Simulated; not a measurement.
# Deformation potentials of ZrO2 (P2_1/c) by GW, part 2 of 4

Wanted: gap changes of ZrO2 (P2_1/c) under several strains (per length; ions relaxed at each).

A semilocal functional, HSE06 and G0W0, plane waves, PAW. Known limits of the many-body steps: not at the basis limit; no spin-orbit coupling; coarse k mesh.

So far. Step 3 (Unstrained: G0W0): The gap on the mesh goes from 3.66 eV to 5.11 eV, a correction of +1.45 eV. Between the two edge states, bare exchange in place of the xc potential would open the gap by 11.13 eV, and correlation takes back 9.68 eV. Step 4 (Unstrained: HSE06): The gap stands +1.54 eV against PBE.

## 5. Hydrostatic -0.5 %: PBE

This step: DFT, PBE, plane waves, PAW; PAW set soft_1.

The cell differs from the one that the last finished run ended in (a 5.149 → 5.123 Å, b 5.202 → 5.176 Å, c 5.323 → 5.296 Å).

input.yaml reads:

```yaml
crystal:
  lattice:
    - [5.1229565, 0.0, 0.0]
    - [0.0, 5.1762885, 0.0]
    - [-0.8435229951, 0.0, 5.2288829606]
  atoms:
    - { symbol: Zr, position: [0.2770923807, 0.0416074295, 0.2095667418] }
    - { symbol: Zr, position: [0.7229076193, 0.5416074295, 0.2904332582] }
    - { symbol: Zr, position: [0.7229076193, 0.9583925705, 0.7904332582] }
    - { symbol: Zr, position: [0.2770923807, 0.4583925705, 0.7095667418] }
    - { symbol: O, position: [0.4465127589, 0.7582591605, 0.4807537339] }
    - { symbol: O, position: [0.5534872411, 0.2582591605, 0.0192462661] }
    - { symbol: O, position: [0.5534872411, 0.2417408395, 0.5192462661] }
    - { symbol: O, position: [0.4465127589, 0.7417408395, 0.9807537339] }
    - { symbol: O, position: [0.0739975613, 0.3427478231, 0.3359242981] }
    - { symbol: O, position: [0.9260024387, 0.8427478231, 0.1640757019] }
    - { symbol: O, position: [0.9260024387, 0.6572521769, 0.6640757019] }
    - { symbol: O, position: [0.0739975613, 0.1572521769, 0.8359242981] }
kpoints:
  mp_grid: { grid: [4, 4, 4] }
  band_path:
    path:
      - [0.0, 0.0, 0.0]
      - [0.0, 0.5, 0.0]
      - [0.0, 0.5, 0.5]
      - [0.0, 0.0, 0.5]
      - [-0.5, 0.0, 0.5]
      - [-0.5, 0.5, 0.5]
      - [-0.5, 0.5, 0.0]
      - [-0.5, 0.0, 0.0]
    npoints: 1
hamiltonian:
  xc: pbe
  pseudopotentials: { kind: paw, paw: { folder: soft_1 } }
scf:
  occupations: { method: fermi_dirac, width: 0.02 }
  n_extra_bands: 8
output:
  eigenvalues: true
```

Command:

```bash
> dft run input.yaml --threads 4 --pin off --max-ram 138240MiB --backend cuda --events-out ev --progress --plain --runs-dir out --devices 1 --max-vram 26GiB
```

Numbers of over 12 decimals in the logs are rounded to 6 here.

The log of the run:

```text
[...]
GPUs: using 1 of 1 available (devices: 1).
[...]
GPU FFT provider: cuFFT
GPU libraries: cuBLAS 13.8.2, cuFFT 12.4.0, cuSOLVER 12.3.4
Crystal: 12 atoms, lattice volume = 138.659 Å³
Basis set: ecut = 420 eV, 2715 PW (Γ)
Bands: 56, of which v1, the nominal top of the filled ones, is band 48 counted from 1 (47 counted from 0)
Symmetry: 4 space group operations
[...]
k-points: 30 of 64
[...]
GPU buffer pool allocated for 46656 grid points (all kernels)
[...]
SCF iter   1: F=—  HF=-21296.641174 eV  |F-HF|=—  |Δ(HF+E_count)|=         —  Δρ=5.77e-2  dr2=4.53e0  ethr=3.10e-3  ⟨swp⟩=5.7  Hψ=6571  notcnv=0
[...]
SCF iter   9: F=-21296.145163 eV  HF=-21296.145163 eV  |F-HF|=1.93e-8  |Δ(HF+E_count)|=   1.35e-6  Δρ=5.15e-6  dr2=3.42e-8  ethr=1.04e-10  ⟨swp⟩=11.8  Hψ=5768  notcnv=0
SCF 1 converged in 9 iterations: F = -21296.145163 eV  dr2 = 3.42e-8
[...]
SCF converged after 9 iterations
Free energy (F): -21296.145163 eV
[...]
Internal energy: -21296.145163 eV  (E = F + TS)
E sigma→0 (E₀):  -21296.145163 eV
Fermi energy:    12.520746 eV
[...]
--- Band table (eV; the first three rows and the last of 30) ---
  k-point 0: bands = [... 44 lower, 9.9984, 10.2886, 10.4724, 10.6728, 14.7051, 15.1917, 15.4266, 15.6712, ... 4 higher]
  k-point 1: bands = [... 44 lower, 10.0518, 10.2086, 10.3232, 10.4928, 14.7991, 15.1718, 15.2041, 15.5729, ... 4 higher]
  k-point 2: bands = [... 44 lower, 9.9506, 9.9506, 10.2730, 10.2730, 14.9689, 14.9689, 15.3092, 15.3092, ... 4 higher]
  k-point 29: bands = [... 44 lower, 9.6239, 9.6239, 10.0090, 10.0090, 14.9462, 14.9462, 15.4174, 15.4174, ... 4 higher]
```

The job ended after 4.1 s (1 × NVIDIA H100 80GB HBM3 (shared by 3 runs) with 4 threads of AMD EPYC 7R13 (Zen 3), shared host; peak memory 0.91 GiB; 4.2 s of CPU time).

This step gave:

```yaml
gap: 3.690 eV
valence_top_at: Γ
conduction_bottom_at: Y_2
least_direct_gap: 3.761 eV
```

The gap is indirect, with the least direct gap 0.07 eV higher.

## 6. Hydrostatic -0.5 %: G0W0

This step: G0W0 on PBE, plane waves, PAW; PAW set soft_1.

input.yaml, as its differences from that of step 5:

```diff
@@ -19,14 +19,3 @@
 kpoints:
-  mp_grid: { grid: [4, 4, 4] }
-  band_path:
-    path:
-      - [0.0, 0.0, 0.0]
-      - [0.0, 0.5, 0.0]
-      - [0.0, 0.5, 0.5]
-      - [0.0, 0.0, 0.5]
-      - [-0.5, 0.0, 0.5]
-      - [-0.5, 0.5, 0.5]
-      - [-0.5, 0.5, 0.0]
-      - [-0.5, 0.0, 0.0]
-    npoints: 1
+  mp_grid: { grid: [2, 2, 2] }
 hamiltonian:
@@ -35,5 +24,8 @@
 scf:
-  occupations: { method: fermi_dirac, width: 0.02 }
-  n_extra_bands: 8
-output:
-  eigenvalues: true
+  occupations: { method: fixed }
+gw:
+  n_empty_bands: 529
+  ecut_chi: 140
+  qp_bands: [v4, c4]
+  qp_kpoints: band_edges
+  screening: { model: contour_deformation }
```

The log of the run:

```text
GPUs: using 1 of 1 available (devices: 1).
[...]
GPU FFT provider: cuFFT
GPU libraries: cuBLAS 13.8.2, cuFFT 12.4.0, cuSOLVER 12.3.4
Crystal: 12 atoms, lattice volume = 138.659 Å³
Basis set: ecut = 420 eV, 2715 PW (Γ)
Bands: 60, of which v1, the nominal top of the filled ones, is band 48 counted from 1 (47 counted from 0)
Symmetry: 4 space group operations
[...]
k-points: 8
[...]
0    52     15.6718   -11.3272    -5.6119   -17.9740  0.7883    16.7207    16.7068  root
[...]
7    49     14.9472   -11.3133    -5.0222   -17.2519  0.7968    15.8726    15.8635  root
     7    50     14.9472   -11.3133    -5.0222   -17.2519  0.7968    15.8726    15.8635  root
     7    51     15.4179   -10.9271    -5.3355   -17.2138  0.7970    16.3796    16.3691  root
     7    52     15.4179   -10.9271    -5.3355   -17.2138  0.7970    16.3796    16.3691  root
[key lines of the parts left out:]
SCF converged after 9 iterations
Free energy (F): -21296.111302 eV
Fermi energy:    10.678754 eV
```

Run time: 13 s. Hardware: 1 × NVIDIA H100 80GB HBM3 (shared by 3 runs) with 4 threads; peak memory 1.6 GiB.

This step gave:

```yaml
bands_summed: 577
rpa_eps_infinity_on_this_mesh_eigenvalues: 4.809, 5.253, 5.261
plane_waves_in_the_screening_matrix: 509
g0w0_gap_on_the_mesh: 5.141 eV
k_of_the_valence_top: 0, 0, 0
k_of_the_conduction_bottom: -0.5, 0, 0
starting_gap_on_the_mesh: 3.685 eV
least_direct_g0w0_gap_on_the_computed_points: 5.220 eV
```

The gap on the mesh goes from 3.68 eV to 5.14 eV, a correction of +1.46 eV. Between the two edge states, bare exchange in place of the xc potential would open the gap by 11.13 eV, and correlation takes back 9.68 eV.

## 7. Hydrostatic -0.5 %: HSE06

This step: DFT, HSE06, plane waves, PAW; PAW set soft_1.

input.yaml, as its differences from that of step 6:

```diff
@@ -19,5 +19,16 @@
 kpoints:
-  mp_grid: { grid: [2, 2, 2] }
+  mp_grid: { grid: [4, 4, 4] }
+  band_path:
+    path:
+      - [0.0, 0.0, 0.0]
+      - [0.0, 0.5, 0.0]
+      - [0.0, 0.5, 0.5]
+      - [0.0, 0.0, 0.5]
+      - [-0.5, 0.0, 0.5]
+      - [-0.5, 0.5, 0.5]
+      - [-0.5, 0.5, 0.0]
+      - [-0.5, 0.0, 0.0]
+    npoints: 1
 hamiltonian:
-  xc: pbe
+  xc: hse06
   pseudopotentials: { kind: paw, paw: { folder: soft_1 } }
@@ -25,7 +36,4 @@
   occupations: { method: fixed }
-gw:
-  n_empty_bands: 529
-  ecut_chi: 140
-  qp_bands: [v4, c4]
-  qp_kpoints: band_edges
-  screening: { model: contour_deformation }
+  n_extra_bands: 8
+output:
+  eigenvalues: true
```

The log of the run:

```text
[...]
GPUs: using 1 of 1 available (devices: 1).
[...]
GPU FFT provider: cuFFT
GPU libraries: cuBLAS 13.8.2, cuFFT 12.4.0, cuSOLVER 12.3.4
Crystal: 12 atoms, lattice volume = 138.659 Å³
Basis set: ecut = 420 eV, 2715 PW (Γ)
Bands: 56, of which v1, the nominal top of the filled ones, is band 48 counted from 1 (47 counted from 0)
Symmetry: 4 space group operations
[...]
k-points: 30 of 64
[...]
Fermi energy:    9.640703 eV
[...]
--- Band table (eV; the first three rows and the last of 30) ---
  k-point 0: bands = [... 44 lower, 8.9348, 9.2147, 9.4089, 9.6407, 15.2460, 15.8192, 16.0268, 16.3317, ... 4 higher]
  k-point 1: bands = [... 44 lower, 8.9433, 9.1283, 9.2509, 9.4495, 15.3447, 15.7547, 15.8284, 16.2312, ... 4 higher]
  k-point 2: bands = [... 44 lower, 8.8238, 8.8238, 9.2010, 9.2010, 15.5293, 15.5293, 15.9391, 15.9391, ... 4 higher]
  k-point 29: bands = [... 44 lower, 8.5186, 8.5186, 8.9114, 8.9114, 15.5007, 15.5007, 16.0071, 16.0071, ... 4 higher]
[key lines of the parts left out:]
Free energy (F): -21304.836419 eV
```

Wall time 33 s (1 × NVIDIA H100 80GB HBM3 (shared by 3 runs) with 4 threads); peak memory 1.8 GiB; 80 s of CPU time.

This step gave:

```
gap                  : 5.238 eV
valence top at       : Γ
conduction bottom at : Y_2
least direct gap     : 5.311 eV
```

The gap stands +1.55 eV against PBE.

## 8. Hydrostatic +1.0 %: PBE

This step: DFT, PBE, plane waves, PAW; PAW set soft_1.

The cell differs from the one that the last finished run ended in (a 5.123 → 5.200 Å, b 5.176 → 5.254 Å, c 5.296 → 5.376 Å).

input.yaml, the sections that differ from step 7:

```yaml
crystal:
  lattice:
    - [5.200187, 0.0, 0.0]
    - [0.0, 5.254323, 0.0]
    - [-0.8562394221, 0.0, 5.3077103419]
  atoms:
    - { symbol: Zr, position: [0.2752000386, 0.0436579271, 0.2105413857] }
    - { symbol: Zr, position: [0.7247999614, 0.5436579271, 0.2894586143] }
    - { symbol: Zr, position: [0.7247999614, 0.9563420729, 0.7894586143] }
    - { symbol: Zr, position: [0.2752000386, 0.4563420729, 0.7105413857] }
    - { symbol: O, position: [0.4521378372, 0.756970589, 0.4744034561] }
    - { symbol: O, position: [0.5478621628, 0.256970589, 0.0255965439] }
    - { symbol: O, position: [0.5478621628, 0.243029411, 0.5255965439] }
    - { symbol: O, position: [0.4521378372, 0.743029411, 0.9744034561] }
    - { symbol: O, position: [0.0651806187, 0.3262644812, 0.3505555518] }
    - { symbol: O, position: [0.9348193813, 0.8262644812, 0.1494444482] }
    - { symbol: O, position: [0.9348193813, 0.6737355188, 0.6494444482] }
    - { symbol: O, position: [0.0651806187, 0.1737355188, 0.8505555518] }
hamiltonian:
  xc: pbe
  pseudopotentials: { kind: paw, paw: { folder: soft_1 } }
scf:
  occupations: { method: fermi_dirac, width: 0.02 }
  n_extra_bands: 8
# kpoints, output: as in step 7
```

The log of the run:

```text
[...]
GPUs: using 1 of 1 available (devices: 1).
[...]
GPU FFT provider: cuFFT
GPU libraries: cuBLAS 13.8.2, cuFFT 12.4.0, cuSOLVER 12.3.4
Crystal: 12 atoms, lattice volume = 145.025 Å³
Basis set: ecut = 420 eV, 2849 PW (Γ)
Bands: 56, of which v1, the nominal top of the filled ones, is band 48 counted from 1 (47 counted from 0)
Symmetry: 4 space group operations
[...]
k-points: 30 of 64
[...]
--- Band table (eV; the first three rows and the last of 30) ---
  k-point 0: bands = [... 44 lower, 9.4537, 9.4745, 9.8057, 10.0026, 14.0462, 14.2493, 14.6164, 14.8923, ... 4 higher]
  k-point 1: bands = [... 44 lower, 9.3739, 9.4256, 9.6377, 9.7535, 14.1047, 14.2994, 14.3982, 14.7416, ... 4 higher]
  k-point 2: bands = [... 44 lower, 9.2994, 9.2994, 9.5416, 9.5416, 14.2627, 14.2627, 14.4404, 14.4404, ... 4 higher]
  k-point 29: bands = [... 44 lower, 9.0434, 9.0434, 9.3252, 9.3252, 14.0444, 14.0444, 14.5675, 14.5675, ... 4 higher]
[key lines of the parts left out:]
SCF converged after 9 iterations
Free energy (F): -21296.270500 eV
Fermi energy:    11.841570 eV
```

Run time: 5.2 s. Hardware: 1 × NVIDIA H100 80GB HBM3 (shared by 3 runs) with 4 threads; peak memory 0.91 GiB; 3.6 s of CPU time.

Numbers from this step:

* gap: 3.675 eV
* valence top at: Γ
* conduction bottom at: Y_2
* least direct gap: 3.740 eV

The gap is indirect, with the least direct gap 0.07 eV higher.

## 9. Hydrostatic +1.0 %: G0W0

This step: G0W0 on PBE, plane waves, PAW; PAW set soft_1.

input.yaml, as its differences from that of step 8:

```diff
@@ -19,14 +19,3 @@
 kpoints:
-  mp_grid: { grid: [4, 4, 4] }
-  band_path:
-    path:
-      - [0.0, 0.0, 0.0]
-      - [0.0, 0.5, 0.0]
-      - [0.0, 0.5, 0.5]
-      - [0.0, 0.0, 0.5]
-      - [-0.5, 0.0, 0.5]
-      - [-0.5, 0.5, 0.5]
-      - [-0.5, 0.5, 0.0]
-      - [-0.5, 0.0, 0.0]
-    npoints: 1
+  mp_grid: { grid: [2, 2, 2] }
 hamiltonian:
@@ -35,5 +24,8 @@
 scf:
-  occupations: { method: fermi_dirac, width: 0.02 }
-  n_extra_bands: 8
-output:
-  eigenvalues: true
+  occupations: { method: fixed }
+gw:
+  n_empty_bands: 529
+  ecut_chi: 140
+  qp_bands: [v4, c4]
+  qp_kpoints: band_edges
+  screening: { model: contour_deformation }
```

The log of the run:

```text
GPUs: using 1 of 1 available (devices: 1).
[...]
GPU FFT provider: cuFFT
GPU libraries: cuBLAS 13.8.2, cuFFT 12.4.0, cuSOLVER 12.3.4
Crystal: 12 atoms, lattice volume = 145.025 Å³
Basis set: ecut = 420 eV, 2849 PW (Γ)
Bands: 60, of which v1, the nominal top of the filled ones, is band 48 counted from 1 (47 counted from 0)
Symmetry: 4 space group operations
[...]
k-points: 8
[...]
0    52     14.8933   -11.1161    -5.7147   -17.8664  0.7828    15.9441    15.9288  root
[...]
7    49     14.0457   -10.9397    -5.0646   -16.9077  0.7942    14.9583    14.9490  root
     7    50     14.0457   -10.9397    -5.0646   -16.9077  0.7942    14.9583    14.9490  root
     7    51     14.5685   -10.9538    -5.3573   -17.2771  0.7915    15.5460    15.5345  root
     7    52     14.5685   -10.9538    -5.3573   -17.2771  0.7915    15.5460    15.5345  root
[key lines of the parts left out:]
SCF converged after 9 iterations
Free energy (F): -21296.241082 eV
Fermi energy:    10.007067 eV
```

Elapsed: 7.3 s, on 1 × NVIDIA H100 80GB HBM3 (shared by 3 runs) with 4 threads; peak memory 1.6 GiB.

Numbers from this step:

- bands summed: 577
- RPA ε∞ on this mesh (eigenvalues): 4.795, 5.171, 5.217
- plane waves in the screening matrix: 543
- G0W0 gap on the mesh: 5.114 eV
- k of the valence top: 0, 0, 0
- k of the conduction bottom: -0.5, 0, 0
- starting gap on the mesh: 3.671 eV
- least direct G0W0 gap on the computed points: 5.187 eV

The gap on the mesh goes from 3.67 eV to 5.11 eV, a correction of +1.44 eV. Between the two edge states, bare exchange in place of the xc potential would open the gap by 11.13 eV, and correlation takes back 9.69 eV.

## 10. Hydrostatic +1.0 %: HSE06

This step: DFT, HSE06, plane waves, PAW; PAW set soft_1.

input.yaml, as its differences from that of step 9:

```diff
@@ -19,5 +19,16 @@
 kpoints:
-  mp_grid: { grid: [2, 2, 2] }
+  mp_grid: { grid: [4, 4, 4] }
+  band_path:
+    path:
+      - [0.0, 0.0, 0.0]
+      - [0.0, 0.5, 0.0]
+      - [0.0, 0.5, 0.5]
+      - [0.0, 0.0, 0.5]
+      - [-0.5, 0.0, 0.5]
+      - [-0.5, 0.5, 0.5]
+      - [-0.5, 0.5, 0.0]
+      - [-0.5, 0.0, 0.0]
+    npoints: 1
 hamiltonian:
-  xc: pbe
+  xc: hse06
   pseudopotentials: { kind: paw, paw: { folder: soft_1 } }
@@ -25,7 +36,4 @@
   occupations: { method: fixed }
-gw:
-  n_empty_bands: 529
-  ecut_chi: 140
-  qp_bands: [v4, c4]
-  qp_kpoints: band_edges
-  screening: { model: contour_deformation }
+  n_extra_bands: 8
+output:
+  eigenvalues: true
```

The log of the run:

```text
[...]
GPUs: using 1 of 1 available (devices: 1).
[...]
GPU FFT provider: cuFFT
GPU libraries: cuBLAS 13.8.2, cuFFT 12.4.0, cuSOLVER 12.3.4
Crystal: 12 atoms, lattice volume = 145.025 Å³
Basis set: ecut = 420 eV, 2849 PW (Γ)
Bands: 56, of which v1, the nominal top of the filled ones, is band 48 counted from 1 (47 counted from 0)
Symmetry: 4 space group operations
[...]
k-points: 30 of 64
[...]
Fermi energy:    8.981855 eV
[...]
--- Band table (eV; the first three rows and the last of 30) ---
  k-point 0: bands = [... 44 lower, 8.3860, 8.4210, 8.7549, 8.9819, 14.5921, 14.8610, 15.2015, 15.5597, ... 4 higher]
  k-point 1: bands = [... 44 lower, 8.2827, 8.3496, 8.5788, 8.7186, 14.6576, 14.9081, 14.9770, 15.3944, ... 4 higher]
  k-point 2: bands = [... 44 lower, 8.1905, 8.1905, 8.4789, 8.4789, 14.8261, 14.8261, 15.0621, 15.0621, ... 4 higher]
  k-point 29: bands = [... 44 lower, 7.9436, 7.9436, 8.2418, 8.2418, 14.5937, 14.5937, 15.1574, 15.1574, ... 4 higher]
[key lines of the parts left out:]
Free energy (F): -21304.764556 eV
```

Run time: 35 s. Hardware: 1 × NVIDIA H100 80GB HBM3 (shared by 3 runs) with 4 threads; peak memory 1.8 GiB; 77 s of CPU time.

This step gave:

```yaml
gap: 5.216 eV
valence_top_at: Γ
conduction_bottom_at: Y_2
least_direct_gap: 5.286 eV
```

The gap stands +1.54 eV against PBE.

## 11. Uniaxial along z +1.0 %: PBE

This step: DFT, PBE, plane waves, PAW; PAW set soft_1.

The cell differs from the one that the last finished run ended in (a 5.200 → 5.149 Å, b 5.254 → 5.202 Å; other edges change by under 0.2 %).

input.yaml, the sections that differ from step 10:

```yaml
crystal:
  lattice:
    - [5.1487, 0.0, 0.0]
    - [0.0, 5.2023, 0.0]
    - [-0.8477618041, 0.0, 5.3077103419]
  atoms:
    - { symbol: Zr, position: [0.2761602557, 0.0428465011, 0.2104546062] }
    - { symbol: Zr, position: [0.7238397443, 0.5428465011, 0.2895453938] }
    - { symbol: Zr, position: [0.7238397443, 0.9571534989, 0.7895453938] }
    - { symbol: Zr, position: [0.2761602557, 0.4571534989, 0.7104546062] }
    - { symbol: O, position: [0.4494779164, 0.7568769671, 0.4758279389] }
    - { symbol: O, position: [0.5505220836, 0.2568769671, 0.0241720611] }
    - { symbol: O, position: [0.5505220836, 0.2431230329, 0.5241720611] }
    - { symbol: O, position: [0.4494779164, 0.7431230329, 0.9758279389] }
    - { symbol: O, position: [0.06576319, 0.3263018948, 0.3504441348] }
    - { symbol: O, position: [0.93423681, 0.8263018948, 0.1495558652] }
    - { symbol: O, position: [0.93423681, 0.6736981052, 0.6495558652] }
    - { symbol: O, position: [0.06576319, 0.1736981052, 0.8504441348] }
hamiltonian:
  xc: pbe
  pseudopotentials: { kind: paw, paw: { folder: soft_1 } }
scf:
  occupations: { method: fermi_dirac, width: 0.02 }
  n_extra_bands: 8
# kpoints, output: as in step 10
```

The log of the run:

```text
[...]
GPUs: using 1 of 1 available (devices: 1).
[...]
GPU FFT provider: cuFFT
GPU libraries: cuBLAS 13.8.2, cuFFT 12.4.0, cuSOLVER 12.3.4
Crystal: 12 atoms, lattice volume = 142.167 Å³
Basis set: ecut = 420 eV, 2787 PW (Γ)
Bands: 56, of which v1, the nominal top of the filled ones, is band 48 counted from 1 (47 counted from 0)
Symmetry: 4 space group operations
[...]
k-points: 30 of 64
[...]
--- Band table (eV; the first three rows and the last of 30) ---
  k-point 0: bands = [... 44 lower, 9.7478, 9.7805, 10.1089, 10.2895, 14.3812, 14.6646, 14.9872, 15.2315, ... 4 higher]
  k-point 1: bands = [... 44 lower, 9.6803, 9.7430, 9.9372, 10.0479, 14.4568, 14.6971, 14.7642, 15.1486, ... 4 higher]
  k-point 2: bands = [... 44 lower, 9.5888, 9.5888, 9.8524, 9.8524, 14.6210, 14.6210, 14.8476, 14.8476, ... 4 higher]
  k-point 29: bands = [... 44 lower, 9.3413, 9.3413, 9.6206, 9.6206, 14.3748, 14.3748, 14.9123, 14.9123, ... 4 higher]
[key lines of the parts left out:]
SCF converged after 9 iterations
Free energy (F): -21296.251462 eV
Fermi energy:    12.142595 eV
```

The job ended after 8.5 s (1 × NVIDIA H100 80GB HBM3 (shared by 3 runs) with 4 threads; peak memory 0.9 GiB; 3.9 s of CPU time).

Numbers from this step:

```yaml
gap: 3.700 eV
valence_top_at: Γ
conduction_bottom_at: Y_2
least_direct_gap: 3.761 eV
```

The gap is indirect, with the least direct gap 0.06 eV higher.

[end of part 2 of 4]

[Paths, hosts, dates, memory and timing lines, banners, echoed tables and standing remarks are left out of the program output.]

[Logs are printed without paths, hosts, clocks, repeated set-up lines and the standing remarks that a program may print on its own settings, such as how far it seeks lower states.]

[Runs of the session that timed out or met a known fault of the program may be left out.]

[Cells called generated may have been cut or substituted from an entry of the Crystallography Open Database or the Materials Project.]

[Hosts, paths, dates, database ids (printed as entryN), source tags and the programs' standing remarks are cut or masked in the printed files.]
